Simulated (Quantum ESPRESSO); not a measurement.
# Re: vibrational entropy S against temperature, fitted and tested on a withheld row

This is not the structure that Re takes at ambient pressure and room temperature (hexagonal, No. 194); it is a model or a phase of other conditions.

System: Re, 1 Re in the cell, space group Fm-3m. Cell as run: a = 2.728, b = 2.728, c = 2.728 Å, angles 60.0, 60.0, 60.0°, 1 atoms. From the study “Re (Fm-3m): from the cell to the phonon bands”.

Method: DFT LDA, scalar-relativistic, plane waves, PseudoDojo norm-conserving pseudopotentials (Quantum ESPRESSO 7.5). Settings shared by all rows: cutoff 79 Ry, 16×16×16 k-mesh, Marzari-Vanderbilt occupations, smearing width 0.02 Ry, 4×4×4 q-mesh, acoustic sum rule “simple”, DOS mesh 20×20×20. These are harmonic frequencies at zero temperature: anharmonic shifts and linewidths and thermal expansion are left out. Spin-orbit coupling is left out, which can matter for the heavy elements here.

Harmonic thermodynamic functions per atom, summed over the density of states scaled to three modes an atom; melting is ignored.

Computed values, one withheld:

```
temperature (K)  vibrational entropy S (J/mol-atom/K)
              0                                  0.00
             50                                  3.42
            100                                 13.19
            200                                 27.92
            300                                 37.52
            400                                 44.51
            500                                 49.99
            600                                 54.49
            700                                 58.30
            800                                 61.62
            900                                 64.54
           1000                                     ?
```

**Question.** What vibrational entropy S should the row at temperature = 1000 K hold? Fit a suitable law to the other rows.

**Law.** At high temperature the harmonic entropy is S = 3R [ln(T/θ₀) + 1] + b/T², with kθ₀ the geometric mean of ħω, so S − 3R ln T is a straight line in 1/T² (3R = 24.943 J/(mol K), T in K). Only rows from 300 K up are used. In symbols, S − 3R ln T = c0 + c1 (10⁴/T²), with vibrational entropy S in J/mol-atom/K.

**Fit.** Least squares on 7 rows: the means are 0.0413953 for 10⁴/T² and -105.02 for S − 3R ln T; the sums about the means are Sxx = 0.00744136 and Sxy = 0.0287917. So c1 = Sxy/Sxx = 3.8691 and c0 = -105.02 − c1 × 0.0413953 = -105.18.

```
temperature (K)    10⁴/T²  S − 3R ln T  computed     fit  computed − fit
            300   0.11111    -104.7517     37.52  37.522          -0.002
            400    0.0625    -104.9375     44.51  44.509           0.001
            500      0.04    -105.0235     49.99  49.988           0.002
            600  0.027778    -105.0712     54.49  54.489           0.001
            700  0.020408    -105.1062     58.30  58.305          -0.005
            800  0.015625    -105.1169     61.62  61.617           0.003
            900  0.012346    -105.1349     64.54  64.543          -0.003
```

The intercept is 3R (1 − ln θ₀), so θ₀ = exp(1 − c0/3R) = 184 K, or 128 cm⁻¹.

**Prediction.** At temperature = 1000 K, 10⁴/T² = 0.01, the fit gives S − 3R ln T = -105.1413, so the law predicts 67.162 J/mol-atom/K. The computed value is 67.16 J/mol-atom/K, within one unit of its last digit of the prediction. The row lies beyond the fitted rows, so this is an extrapolation.

Measured cost of this study's runs, whether or not they are used above (LDA, Re, 1 atom, k-mesh 16×16×16, cutoff 79 Ry), on shared hosts:

| program | run | q-mesh | hardware | wall time |
| --- | --- | --- | --- | --- |
| Quantum ESPRESSO's pw.x | SCF | – | 4 MPI ranks of Intel Xeon Platinum 8375C at 2.90GHz (Ice Lake) | 6.2 s |
| Quantum ESPRESSO's ph.x | phonons by linear response | 4×4×4 | 4 MPI ranks of Intel Xeon Platinum 8375C at 2.90GHz (Ice Lake) | 35 min |
| Quantum ESPRESSO's matdyn.x | phonon density of states | 4×4×4 | 1 thread of Intel Xeon Platinum 8375C at 2.90GHz (Ice Lake) | 4.2 s |

Each time is that of one step. Some steps read the files of earlier runs, which need not all be listed here.

[Host names and launcher messages were left out of these logs when they were recorded.]

[Logs are printed without paths, hosts, clocks, repeated set-up lines and the standing remarks that a program may print on its own settings, such as how far it seeks lower states.]

[Hosts, paths, dates, database ids (printed as entryN), source tags and the programs' standing remarks are cut or masked in the printed files.]
